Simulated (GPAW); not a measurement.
## Energy-loss spectra of CdTe at finite momentum

What would EELS show for CdTe at finite q? The cell comes from an older database entry, whose edges can differ from later determinations, mostly by under a per cent.

Method: DFT, LDA, plane-wave PAW (GPAW data sets), scalar-relativistic, RPA, finite momentum transfer, in GPAW 26.7.0.

The database entry behind the starting cell differs from later determinations by our own check (an axis about 1.1 % short against later determinations), so it need not match the best structure at ambient conditions.

## Step 1: The structure

The structure is cubic, space group F-43m (No. 216). The conventional cell has a = 6.410 Å, b = 6.410 Å, c = 6.410 Å, α = 90.00°, β = 90.00°, γ = 90.00°. Nearest to Te lie 4 Cd at 2.78 Å. Cd has 4 Te at 2.78 Å nearest. Farther neighbours and most contacts between anions are not listed.

As a file:

```cif
data_structure
_symmetry_space_group_name_H-M 'P 1'
_symmetry_Int_Tables_number 1
_cell_length_a 4.5326
_cell_length_b 4.5326
_cell_length_c 4.5326
_cell_angle_alpha 60.000
_cell_angle_beta 60.000
_cell_angle_gamma 60.000
_cell_volume 65.84
loop_
_atom_site_label
_atom_site_type_symbol
_atom_site_fract_x
_atom_site_fract_y
_atom_site_fract_z
_atom_site_occupancy
Te1 Te 0.75000 0.75000 0.75000 1
Cd2 Cd 0.00000 0.00000 0.00000 1
```

## Step 2: Ground state

The self-consistent density comes first; it also tells whether there is a gap, which decides the occupations and the need for a Drude term.

This step: DFT, LDA, plane-wave PAW (GPAW data sets), scalar-relativistic, ground state (GPAW 26.7.0).

Input file gs.py:

```python
from ase import Atoms
from ase.dft.bandgap import bandgap
from gpaw import GPAW, PW, FermiDirac

atoms = Atoms(['Te', 'Cd'],
              cell=[[0.000000000000, 3.205000000000, 3.205000000000],
                    [3.205000000000, 0.000000000000, 3.205000000000],
                    [3.205000000000, 3.205000000000, 0.000000000000]],
              scaled_positions=[[0.750000000000, 0.750000000000, 0.750000000000],
                                [0.000000000000, 0.000000000000, 0.000000000000]],
              pbc=[True, True, True])
atoms.calc = GPAW(mode=PW(450), xc='LDA', kpts={'size': (6, 6, 6), 'gamma': True},
                  occupations=FermiDirac(0.05), maxiter=150, txt='gs.txt')
print('energy (eV)', atoms.get_potential_energy())
print('Fermi level (eV)', atoms.calc.get_fermi_level())
print('valence electrons', atoms.calc.get_number_of_electrons())
print('gap (eV)', bandgap(atoms.calc, output=None)[0])
print('direct gap (eV)', bandgap(atoms.calc, direct=True, output=None)[0])
atoms.calc.write('gs.gpw')
```

Run with:

```bash
$ OMP_NUM_THREADS=1 python gs.py
```

Numbers of over 12 decimals in the logs are rounded to 6 here.

What it wrote:

```text
__  _  _
 | _ |_)|_||  |
 |__||  | ||/\| - 26.7.0

Versions:
  Python: 3.12.14
  ASE:    3.29.0
  Numpy:  2.5.5
  Scipy:  1.18.1
  Libxc:  7.0.0

Input parameters:
  mode=PW(ecut=450.000000),
  kpts=MonkhorstPack(size=(6, 6, 6), gamma=True),
  maxiter=150,
  occupations=Occupations(name='fermi-dirac', width=0.05, fixmagmom=False),
  xc=XC(name='LDA')

Diagonalizing LCAO Hamiltonian
Converting LCAO to pw mode

[...]
|          1 |        -4.573 |     2.000 |
|          2 |        -4.573 |     2.000 |
[...]
|         11 |         8.267 |     0.000 |
|         12 |         8.267 |     0.000 |

Gap: 0.608 eV
Transition (v -> c):
  (s=0, k=0, n=8, [0.00, 0.00, 0.00]) -> (s=0, k=0, n=9, [0.00, 0.00, 0.00])
No difference between direct/indirect transitions

--- standard output ---
energy (eV) -6.296812
Fermi level (eV) 4.109931
valence electrons 18.0
gap (eV) 0.608016
direct gap (eV) 0.608016
[key lines of the parts left out:]
Converged in 8 steps
Free energy:      -6.296825
dipole moment: (-16.657093, -16.657093, -16.657093)  # |e|*Ang
```

Elapsed: 5.2 s, on 1 thread of Arm Neoverse V2, shared host; peak memory 0.14 GiB.

Numbers from this step:

- energy: -6.297 eV
- Fermi energy: 4.110 eV
- gap on the k-mesh: 0.6080 eV
- direct gap on the mesh: 0.6080 eV
- electrons: 18

There is a gap, 0.61 eV on this mesh (points off the mesh can give less).

## Step 3: Bands for the response

The response needs many more empty bands than the density does.

This step: DFT, LDA, plane-wave PAW (GPAW data sets), scalar-relativistic, bands at fixed density (GPAW 26.7.0).

Input file nscf.py:

```python
from ase.dft.bandgap import bandgap
from gpaw import GPAW, FermiDirac

calc = GPAW('gs.gpw').fixed_density(kpts={'size': (12, 12, 12), 'gamma': True}, nbands=48, convergence={'bands': 42},
                                    occupations=FermiDirac(0.001), txt='nscf.txt')
print('gap (eV)', bandgap(calc, output=None)[0])
print('direct gap (eV)', bandgap(calc, direct=True, output=None)[0])
print('top band over the Fermi level (eV)', min(calc.get_eigenvalues(kpt=k)[41] for k in range(len(calc.get_ibz_k_points()))) - calc.get_fermi_level())
calc.write('full.gpw', mode='all')
```

Run with:

```bash
$ OMP_NUM_THREADS=1 python nscf.py
```

What it wrote:

```text
Diagonalizing LCAO Hamiltonian
Converting LCAO to pw mode
convergence criteria:
- Maximum integral of absolute [eigenst]ate change: 4e-08 eV^2 / valence electron
maximum number of iterations: 150

SCF iterations
|iter     |      energy | eigst |  dens |
|iter:   1||             | +3.67 |       |
|iter:   2||             | +2.31 |       |
|iter:   3||             | +1.36 |       |
[...]
|iter:  13||             | -6.40 |       |
|iter:  14||             | -7.02 |       |
|iter:  15||             | -7.50c|       |
SCF steps: 15
  __  _  _
 | _ |_)|_||  |
 |__||  | ||/\| - 26.7.0

Versions:
  Python: 3.12.14
  ASE:    3.29.0
  Numpy:  2.5.5
  Scipy:  1.18.1
  Libxc:  7.0.0

Input parameters:
  mode=PW(ecut=450.000000),
  convergence={'bands': 42},
  gpts=array([24, 24, 24]),
  kpts=MonkhorstPack(size=(12, 12, 12), gamma=True),
  maxiter=150,
  nbands=48,
  occupations=Occupations(name='fermi-dirac', width=0.001, fixmagmom=False),
  parallel={},
  xc=XC(name='LDA')

--- standard output ---
gap (eV) 0.608016
direct gap (eV) 0.608016
top band over the Fermi level (eV) 29.976780
```

Wall time 2.1 min (1 thread); peak memory 0.25 GiB.

## Step 4: Loss at finite momentum

At finite momentum transfer the loss function −Im 1/ε shows plasmons and single-particle transitions.

This step: DFT, LDA, plane-wave PAW (GPAW data sets), scalar-relativistic, RPA, finite momentum transfer (GPAW 26.7.0).

Input file eels.py:

```python
import numpy as np
from gpaw.response.df import DielectricFunction

df = DielectricFunction('full.gpw', frequencies={'type': 'nonlinear', 'domega0': 0.03, 'omega2': 8},
                        ecut=50,
                        eta=0.15,
                        nbands=42,
                        txt='df.txt')
for i, q_c in enumerate([[0.0000000000, 0.0000000000, 0.0833333333], [0.0000000000, 0.0000000000, 0.2500000000], [0.0000000000, 0.0000000000, 0.5000000000]]):
    df.get_eels_spectrum(xc='RPA', q_c=np.array(q_c), filename=f'eels_{i}.csv')
```

Run with:

```bash
$ OMP_NUM_THREADS=1 python eels.py
```

What it wrote:

```text
Using integrator: PointIntegrator
NonLinearFrequencyDescriptor(from 0.000 to 44.848 eV, 451 points)
Nonperiodic BCs:  [False False False]
Using integrator: PointIntegrator
NonLinearFrequencyDescriptor(from 0.000 to 44.848 eV, 451 points)
Nonperiodic BCs:  [False False False]

Calculating chi0 body with:
    Ground state adapter containing:
    Number of spins: 1
    Number of kpoints: 1728
    Number of irreducible kpoints: 72
    Number of completely occupied states: 9
    Number of partially occupied states: 9

    Linear response parametrization:
    q_c: [0.0, 0.0, 0.0833333333]
    Number of frequency points: 451
    Planewave cutoff: 50.0
    Number of bands: 42
    Number of planewaves: 59
    Broadening (eta): 0.15

Integrating chi0 body.

Symmetries of q_c:
    Direct symmetries (Uq -> q): 6
    Indirect symmetries (TUq -> q): 0
In total 6 allowed symmetries.

364 groups of equivalent kpoints. 78.935185% reduction.

Integral kind: spectral function
```

Elapsed: 69 s, on 1 thread; peak memory 0.3 GiB.

This step gave:

| Quantity | Value |
| --- | --- |
| centre of weight of the strongest loss peak in the window | 14.18 eV |

The momentum lies along (0.58, 0.58, -0.58); shown as far as the bands summed reach, 30 eV; sum at mesh points, not converged in k. Loss function −Im 1/ε(q,E) against energy loss; read off at these points:

| energy loss (eV) | q = 0.14 Å⁻¹ | q = 0.42 Å⁻¹ | q = 0.85 Å⁻¹ |
| --- | --- | --- | --- |
| 0.0 | 0 | 0 | 0 |
| 1.0 | 0.00558 | 0.00199 | 0.00120 |
| 2.0 | 0.0251 | 0.00701 | 0.00340 |
| 3.0 | 0.0739 | 0.0263 | 0.00974 |
| 4.0 | 0.0819 | 0.0707 | 0.0300 |
| 5.0 | 0.129 | 0.0985 | 0.0688 |
| 6.0 | 0.156 | 0.161 | 0.0976 |
| 7.0 | 0.203 | 0.166 | 0.146 |
| 8.0 | 0.309 | 0.293 | 0.185 |
| 9.0 | 0.489 | 0.435 | 0.235 |
| 10.0 | 0.741 | 0.569 | 0.337 |
| 11.0 | 0.971 | 0.775 | 0.552 |
| 12.0 | 1.31 | 1.10 | 0.488 |
| 12.3 | 1.44 | 1.22 | 0.519 |
| 13.0 | 1.34 | 1.10 | 0.543 |
| 14.0 | 1.36 | 1.17 | 0.694 |
| 15.0 | 1.52 | 1.38 | 0.959 |
| 15.1 | 1.55 | 1.41 | 0.971 |
| 15.3 | 1.49 | 1.46 | 0.977 |
| 16.0 | 1.12 | 1.22 | 0.998 |
| 16.2 | 1.21 | 1.21 | 0.957 |
| 17.0 | 1.12 | 1.23 | 1.14 |
| 17.5 | 0.891 | 1.09 | 1.26 |
| 18.0 | 0.804 | 0.916 | 1.09 |
| 19.0 | 0.795 | 0.841 | 0.873 |
| 20.0 | 0.821 | 0.812 | 0.846 |
| 21.0 | 0.771 | 0.776 | 0.929 |
| 22.0 | 0.643 | 0.652 | 0.770 |
| 23.0 | 0.606 | 0.596 | 0.691 |
| 24.0 | 0.546 | 0.567 | 0.630 |
| 25.0 | 0.512 | 0.516 | 0.570 |
| 26.0 | 0.415 | 0.407 | 0.467 |
| 27.0 | 0.424 | 0.402 | 0.408 |
| 28.0 | 0.413 | 0.404 | 0.410 |
| 29.0 | 0.379 | 0.372 | 0.378 |

The loss function −Im 1/ε(q,E) (q = 0.14 Å⁻¹) has its highest peak at 15.1 eV.

## Step 5: Summary of results

| Quantity | Value |
| --- | --- |
| centre of weight of the strongest loss peak in the window (loss at finite momentum, q = 0.14 per Å) | 14.2 eV |

At q = 0.14 Å⁻¹ the loss function has distinct maxima near 12.3 eV, 12.9 eV, 14.5 eV and 15.1 eV. Heights and fine structure depend on the k-mesh and the broadening typed. Spin-orbit coupling is left out although heavy atoms are present. The window ends at 30 eV, and stronger loss can lie above it. Excitons are missing, and the LDA gap sets the onset of loss too low as a rule.

[Machine, clock and banner lines and Python warnings are left out of the logs.]

[Logs are printed without paths, hosts, clocks, repeated set-up lines and the standing remarks that a program may print on its own settings, such as how far it seeks lower states.]

[Hosts, paths, dates, database ids (printed as entryN), source tags and the programs' standing remarks are cut or masked in the printed files.]
